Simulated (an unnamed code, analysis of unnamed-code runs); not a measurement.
# Charge state 0 of V_O (F centre) in SiO2 (P3_121)

Wanted: the geometry of V_O (F centre) at charge 0 in SiO2 (P3_121), and the states that it brings. We take a cell of 108 host atoms with 1 O taken out.

Method: plane-wave PAW DFT, PBE; relaxation and single points of a defect supercell, in the unnamed code.

## (1) Starting point

The cell holds 107 atoms: 36 Si and 71 O. Cell: a = 10.042 Å, b = 15.063 Å, c = 11.019 Å, α = 90.0°, β = 90.0°, γ = 120.0°. It derives from SiO2 (space group P3_121). Nearest the centre at fractional (0.421, 0.529, 0.436): Si29 at 1.63 Å, Si73 at 1.63 Å, O35 at 2.63 Å, O79 at 2.65 Å, O78 at 2.65 Å, O24 at 2.65 Å, O30 at 2.68 Å, O23 at 2.68 Å.

Known beforehand: the electronic dielectric constant, (2.43, 2.43, 2.45), and the static one, (4.56, 4.56, 4.79), from a response run on this crystal (DFPT, PBE) at that run's own cell.

The cell's shortest repeat is 10.0 Å.

## (2) Geometry, PBE

Each atom starts 0.05 Å or so off its site in a random direction. Forces are taken at the zone centre alone.

File q0.relax_smeared/input.yaml:

```yaml
crystal:
  lattice:
    - [5.02102743, 0.0, 0.0]
    - [-2.51051371, 4.3483373, 0.0]
    - [0.0, 0.0, 5.50947604]
  atoms:
    - { symbol: Si, position: [0.47658733, 0.0, 0.33333333] }
    - { symbol: Si, position: [0.0, 0.47658733, 0.66666667] }
    - { symbol: Si, position: [0.52341267, 0.52341267, 0.0] }
    - { symbol: O, position: [0.41449772, 0.25563541, 0.20531606] }
    - { symbol: O, position: [0.74436459, 0.15886231, 0.53864939] }
    - { symbol: O, position: [0.84113769, 0.58550228, 0.87198273] }
    - { symbol: O, position: [0.25563541, 0.41449772, 0.79468394] }
    - { symbol: O, position: [0.15886231, 0.74436459, 0.46135061] }
    - { symbol: O, position: [0.58550228, 0.84113769, 0.12801727] }
  supercell: [2, 3, 2]
  defects: [{ vacancy: 23 }]
basis:
  ecutwfc: 420
  xc_grid: 2
hamiltonian:
  xc: pbe
kpoints:
  mp_grid: { grid: [1, 1, 1] }
scf:
  occupations: { method: fermi_dirac, width: 0.01 }
  max_iter: 100
output:
  forces: true
  charged_corrections: { epsilon: [2.43, 2.43, 2.45], static_epsilon: [4.56, 4.56, 4.79] }
relax:
  f_tol: 0.01
  max_steps: 80
  random_displacement: { amplitude: 0.05, seed: 7 }
checkpoint:
  write: "../q0.relax_smeared.run"
  compress: false
  write_wavefunctions: true
  write_every: 100000
```

Started as:

```sh
$ dft run input.yaml --threads 8 --pin off --max-ram 14131MiB --backend cpu --events-out ev --progress --plain --runs-dir out
```

Numbers of over 12 decimals in the logs are rounded to 6 here.

Output:

```text
[... repeated set-up lines and file paths are left out, and long positions are rounded to six places ...]
Engine: dft, aarch64-unknown-linux-gnu
Pseudopotentials: kind: paw
Pseudopotential: Si, paw, valence charge 4, recommended cutoff 420 eV (normal), Si.paw
Pseudopotential: O, paw, valence charge 6, recommended cutoff 420 eV (normal), O.paw
Functional definition: PBE
  parameter kappa = 0.804
  parameter beta = 0.066725
  exchange = pbe_x(kappa = kappa, mu = beta*pi^2/3)
  correlation = pbe_c(beta = beta)
Crystal: 107 atoms, lattice volume = 1443.469 Å³
Basis set: ecut = 420 eV, 28209 PW (Γ), exchange–correlation on 144×216×150 points (8 copies of the dense FFT grid, shifted against one another)
Bands: 392, of which v1, the nominal top of the filled ones, is band 285 counted from 1 (284 counted from 0)
Symmetry: 1 space group operations
k-points: 1
Non-local potential: Si, projectors of the file, l = 0: 2, l = 1: 2, l = 2: 2
Non-local potential: O, projectors of the file, l = 0: 2, l = 1: 2, l = 2: 1
PAW form: soft (Blöchl's): semilocal exchange-correlation on the pseudo side does not see the compensation charge
PAW one-centre angular grid: Si, 110 points (default); XC on 64 Gauss nodes
PAW one-centre angular grid: O, 110 points (default); XC on 64 Gauss nodes
Initial density: superposition of atomic densities (neutral atoms: chi_scale 0, normalization atom), corrected by the library's trained network
Initial wavefunctions: pseudopotential atomic-orbital guess
Functional: x = pbe(κ = 0.804, μ = 0.219515), c = pbe(β = 0.066725)
SCF iter   1: F=—  HF=-63291.480087 eV  |F-HF|=—  |Δ(HF+E_count)|=         —  Δρ=1.76e-3  dr2=4.77e-2  ethr=1.77e-3  ⟨swp⟩=6.0  Hψ=1886  notcnv=0  defer=70
preconditioner: auto → Resta (q_TF=auto, 2.337 Å⁻¹)  ε∞=3.0  [insulator: Δε(μ)=3.900 eV  Ē_g=16.489 eV  σ=0.010 eV  W_gap=1.00  n_scr=306 (ndim 8)  ℏωp=23.3 eV  f_vac=0.148  D(μ)=0.00/eV (n_scr^D=0)  ε∞_Penn≈3.0]
SCF iter   2: F=—  HF=-63291.492869 eV  |F-HF|=—  |Δ(HF+E_count)|=   1.28e-2  Δρ=7.70e-4  dr2=9.47e-3  ethr=8.37e-6  ⟨swp⟩=2.0  Hψ=670  notcnv=0  defer=102
SCF iter   3: F=—  HF=-63291.497752 eV  |F-HF|=—  |Δ(HF+E_count)|=   4.88e-3  Δρ=3.00e-4  dr2=1.99e-3  ethr=1.66e-6  ⟨swp⟩=2.0  Hψ=506  notcnv=0  defer=102
SCF iter   4: F=—  HF=-63291.498319 eV  |F-HF|=—  |Δ(HF+E_count)|=   5.68e-4  Δρ=9.78e-5  dr2=1.58e-4  ethr=3.50e-7  ⟨swp⟩=2.0  Hψ=509  notcnv=0  defer=102
SCF iter   5: F=—  HF=-63291.498382 eV  |F-HF|=—  |Δ(HF+E_count)|=   6.26e-5  Δρ=6.03e-5  dr2=3.97e-5  ethr=2.77e-8  ⟨swp⟩=2.0  Hψ=563  notcnv=0  defer=102
SCF iter   6: F=—  HF=-63291.498380 eV  |F-HF|=—  |Δ(HF+E_count)|=   2.30e-6  Δρ=1.53e-5  dr2=2.81e-6  ethr=6.96e-9  ⟨swp⟩=2.0  Hψ=564  notcnv=0  defer=102
SCF iter   7: F=-63291.498382 eV  HF=-63291.498382 eV  |F-HF|=2.66e-7  |Δ(HF+E_count)|=   1.85e-6  Δρ=3.82e-6  dr2=2.42e-7  ethr=4.39e-10  ⟨swp⟩=4.0  Hψ=967  notcnv=0
SCF 1 converged in 7 iterations: F = -63291.498382 eV  dr2 = 2.42e-7
  greatest PAW one-centre occupation: 0.866 electrons in one spin orbital (limit 2), on the O atom at site 75 (counted from 0), in its partial waves of l = 0
relax step   1: F+E_penalty+E_count = -63291.49838188 eV  Δ(F+E_penalty+E_count) = +0.000e0 eV  max|allowed force component| = 3.618e0 eV/Å  Δτ_max = 0.0000 Å  (7 SCF iters, dr2 threshold 2.50e-6 eV, accepted)
[... the SCF cycles and remarks between the steps are left out from here to the last step ...]
relax step   2: F+E_penalty+E_count = -63294.47099879 eV  Δ(F+E_penalty+E_count) = -2.973e0 eV  max|allowed force component| = 2.338e0 eV/Å  Δτ_max = 0.1726 Å  (6 SCF iters, dr2 threshold 1.00e-4 eV, accepted)
relax step   3: F+E_penalty+E_count = -63296.22942856 eV  Δ(F+E_penalty+E_count) = -1.758e0 eV  max|allowed force component| = 6.435e-1 eV/Å  Δτ_max = 0.2000 Å  (6 SCF iters, dr2 threshold 1.00e-4 eV, accepted)
relax step   4: F+E_penalty+E_count = -63296.45781340 eV  Δ(F+E_penalty+E_count) = -2.284e-1 eV  max|allowed force component| = 1.501e-1 eV/Å  Δτ_max = 0.2000 Å  (7 SCF iters, dr2 threshold 3.14e-5 eV, accepted)
relax step   5: F+E_penalty+E_count = -63296.46192004 eV  Δ(F+E_penalty+E_count) = -4.107e-3 eV  max|allowed force component| = 4.774e-1 eV/Å  Δτ_max = 0.0553 Å  (7 SCF iters, dr2 threshold 1.41e-6 eV, accepted)
relax step   6: F+E_penalty+E_count = -63296.47414114 eV  Δ(F+E_penalty+E_count) = -1.222e-2 eV  max|allowed force component| = 9.285e-2 eV/Å  Δτ_max = 0.0236 Å  (5 SCF iters, dr2 threshold 1.42e-5 eV, accepted)
relax step   7: F+E_penalty+E_count = -63296.47682787 eV  Δ(F+E_penalty+E_count) = -2.687e-3 eV  max|allowed force component| = 1.993e-2 eV/Å  Δτ_max = 0.0181 Å  (7 SCF iters, dr2 threshold 5.39e-7 eV, accepted)
SCF iter   1: F=—  HF=-63296.477140 eV  |F-HF|=—  |Δ(HF+E_count)|=         —  Δρ=2.98e-4  dr2=8.19e-4  ethr=1.38e-6  ⟨swp⟩=5.0  Hψ=1215  notcnv=0  defer=101
SCF iter   2: F=—  HF=-63296.476966 eV  |F-HF|=—  |Δ(HF+E_count)|=   1.74e-4  Δρ=1.57e-4  dr2=2.13e-4  ethr=1.44e-7  ⟨swp⟩=1.0  Hψ=451  notcnv=0  defer=101
SCF iter   3: F=—  HF=-63296.476930 eV  |F-HF|=—  |Δ(HF+E_count)|=   3.54e-5  Δρ=2.43e-5  dr2=6.18e-6  ethr=3.73e-8  ⟨swp⟩=2.0  Hψ=502  notcnv=0  defer=101
SCF iter   4: F=—  HF=-63296.476949 eV  |F-HF|=—  |Δ(HF+E_count)|=   1.89e-5  Δρ=1.27e-5  dr2=1.69e-6  ethr=1.08e-9  ⟨swp⟩=2.0  Hψ=576  notcnv=0  defer=101
SCF iter   5: F=-63296.476949 eV  HF=-63296.476949 eV  |F-HF|=7.17e-8  |Δ(HF+E_count)|=   1.75e-7  Δρ=2.61e-6  dr2=7.92e-8  ethr=1.75e-11  ⟨swp⟩=3.0  Hψ=1484  notcnv=0
SCF 8 converged in 5 iterations: F = -63296.476949 eV  dr2 = 7.92e-8
relax step   8: F+E_penalty+E_count = -63296.47694932 eV  Δ(F+E_penalty+E_count) = -1.215e-4 eV  max|allowed force component| = 5.897e-3 eV/Å  Δτ_max = 0.0041 Å  (5 SCF iters, accepted)
NSCF: frozen V_eff on 1 k-points
the band table was solved once a step of the walk had ended and its energy, with any forces and stress, was formed, with the checks that follow a solve (1802 applications of the Hamiltonian). They found nothing against the state; [...]
SCF converged after 5 iterations
Free energy (F): -63296.476949 eV
Harris-Foulkes:  -63296.476949 eV  (|F-HF|=7.17e-8)
Internal energy: -63296.476949 eV  (E = F + TS)
E sigma→0 (E₀):  -63296.476949 eV
Fermi energy:    4.998194 eV
--- Per-component energies (eV) ---
  E_band       = -2731.949629
  E_kinetic    = 14264.754107
  E_local      = -36480.653342  (includes V_loc(G=0)·N_el)
  E_nonlocal   = 4264.494124
  E_hartree    = 13177.337373
  E_xc         = -7264.302436
  E_vxc        = -8421.328301  (∫ρ·V_xc dr)
  E_paw        = -29759.717626  (= ΣΔE_a)
  E_vpaw       = -2714.077328  (= ΣTr[D̂ρ^β])
  E_aug_tail   = 0.184244  (compensation charges beyond the density's cutoff)
  E_ewald      = -21498.573393
  E_smearing   = -0.000000  (= −TS)
  E_closure    = -0.000000  (closes the sum)
  Σ components = -63296.476949   (vs F -63296.476949, Δ=0.00e0)
--- Forces (eV/Å), atoms counted from 1 ---
  atom   1  Si     0.00030976     0.00067984     0.00002900
  atom   2  Si     0.00005972     0.00071706     0.00020742
  [... 20 atoms left out ...]
  atom  23  O      0.00030696     0.00251095     0.00362565
  atom  24  O      0.00375404     0.00105774     0.00062279
  [... 4 atoms left out ...]
  atom  29  Si    -0.00508946    -0.00014945     0.00327278
  atom  30  O      0.00021672     0.00267304    -0.00386719
  [... 4 atoms left out ...]
  atom  35  O      0.00303882    -0.00162802    -0.00300676
  [... 37 atoms left out ...]
  atom  73  Si     0.00380086     0.00016784    -0.00333419
  [... 4 atoms left out ...]
  atom  78  O     -0.00589745     0.00049952    -0.00150792
  atom  79  O     -0.00173468    -0.00244015     0.00283539
  [... 8 atoms left out ...]
  atom  88  O     -0.00037149     0.00027015    -0.00087924
  atom  89  O      0.00006168     0.00025720     0.00021017
  [... 18 atoms left out ...]
  max |Σ_I F_I| component: 3.73e-5 eV/Å
--- Band table (eV) ---
  k-point 0: bands = ["-17.2628", "-17.0032", "-16.9600", "-16.8572", [... 384 left out ...] "13.5787", "13.6265", "13.6541", "13.6587"]
--- Relaxed structure (8 steps of the walk, 8 accepted, 0 SCFs on fresh bases) ---
  F+E_penalty+E_count = -63296.47694932 eV   max|allowed force component| = 5.897e-3 eV/Å
  atoms:
    - { symbol: Si, position: [0.241699, -0.000345, 0.163253] }
    - { symbol: Si, position: [0.000354, 0.158977, 0.333686] }
    [... 20 atoms left out ...]
    - { symbol: O, position: [0.364812, 0.391912, 0.276993] }
    - { symbol: O, position: [0.125415, 0.481047, 0.399257] }
    [... 4 atoms left out ...]
    - { symbol: Si, position: [0.276498, 0.508149, 0.482608] }
    - { symbol: O, position: [0.220925, 0.414685, 0.581605] }
    [... 4 atoms left out ...]
    - { symbol: O, position: [0.317251, 0.611217, 0.562431] }
    [... 37 atoms left out ...]
    - { symbol: Si, position: [0.469853, 0.499985, 0.350858] }
    [... 4 atoms left out ...]
    - { symbol: O, position: [0.595008, 0.483616, 0.428267] }
    - { symbol: O, position: [0.567093, 0.590162, 0.249404] }
    [... 8 atoms left out ...]
    - { symbol: O, position: [0.579209, 0.582266, 0.727821] }
    - { symbol: O, position: [0.808387, 0.615906, 0.575901] }
    [... 18 atoms left out ...]
```

It took 46 s on 8 threads of Arm Neoverse V2, shared host; peak memory 2 GiB; 5.7 min of CPU time.

Relaxation path:

```
step  energy less that of the first step (eV)  largest force component (eV/Å)
   1                                   0.0000                          3.6176
   2                                  -2.9726                          2.3375
   3                                  -4.7310                          0.6435
   4                                  -4.9594                          0.1501
   5                                  -4.9635                          0.4774
   6                                  -4.9758                          0.0929
   7                                  -4.9784                          0.0199
   8                                  -4.9786                          0.0059
```

The atoms that moved most (Å, from the sites as typed, ahead of the random displacement, the mean shift of all atoms taken out):

```
atom      dx      dy      dz  length
 O78  -0.424   0.160   0.341   0.567
Si73  -0.364   0.104   0.193   0.425
 O77  -0.250  -0.119  -0.172   0.326
 O79  -0.192   0.116   0.206   0.305
 O30   0.164  -0.048  -0.232   0.288
 O35   0.262  -0.030  -0.017   0.264
Si29   0.143   0.007  -0.192   0.239
 O48   0.133  -0.134  -0.119   0.223
```

The largest force component ends at 0.0059 eV/Å, within the tolerance of 0.01 eV/Å. The energy fell by 4.98 eV, counted from the randomly displaced start.

The atoms nearest to the centre after the run:

```
atom  distance (Å)
Si73         1.234
Si29         1.417
 O78         2.172
 O35         2.421
 O79         2.427
 O30         2.469
 O23         2.542
 O24         2.709
```

Among the atoms that came to bonding distance: Si29–Si73 2.48 Å (from 3.12).

[end of part 1 of 2]

[Logs are printed without paths, hosts, clocks, repeated set-up lines and the standing remarks that a program may print on its own settings, such as how far it seeks lower states.]

[Hosts, paths, dates, database ids (printed as entryN), source tags and the programs' standing remarks are cut or masked in the printed files.]

[A defect's name tells the site on which it was built; relaxed atoms can leave that site.]

[For some hosts the program warned that the k-mesh of the response run may be too coarse for force constants and the static dielectric constant; such warnings are not shown here.]
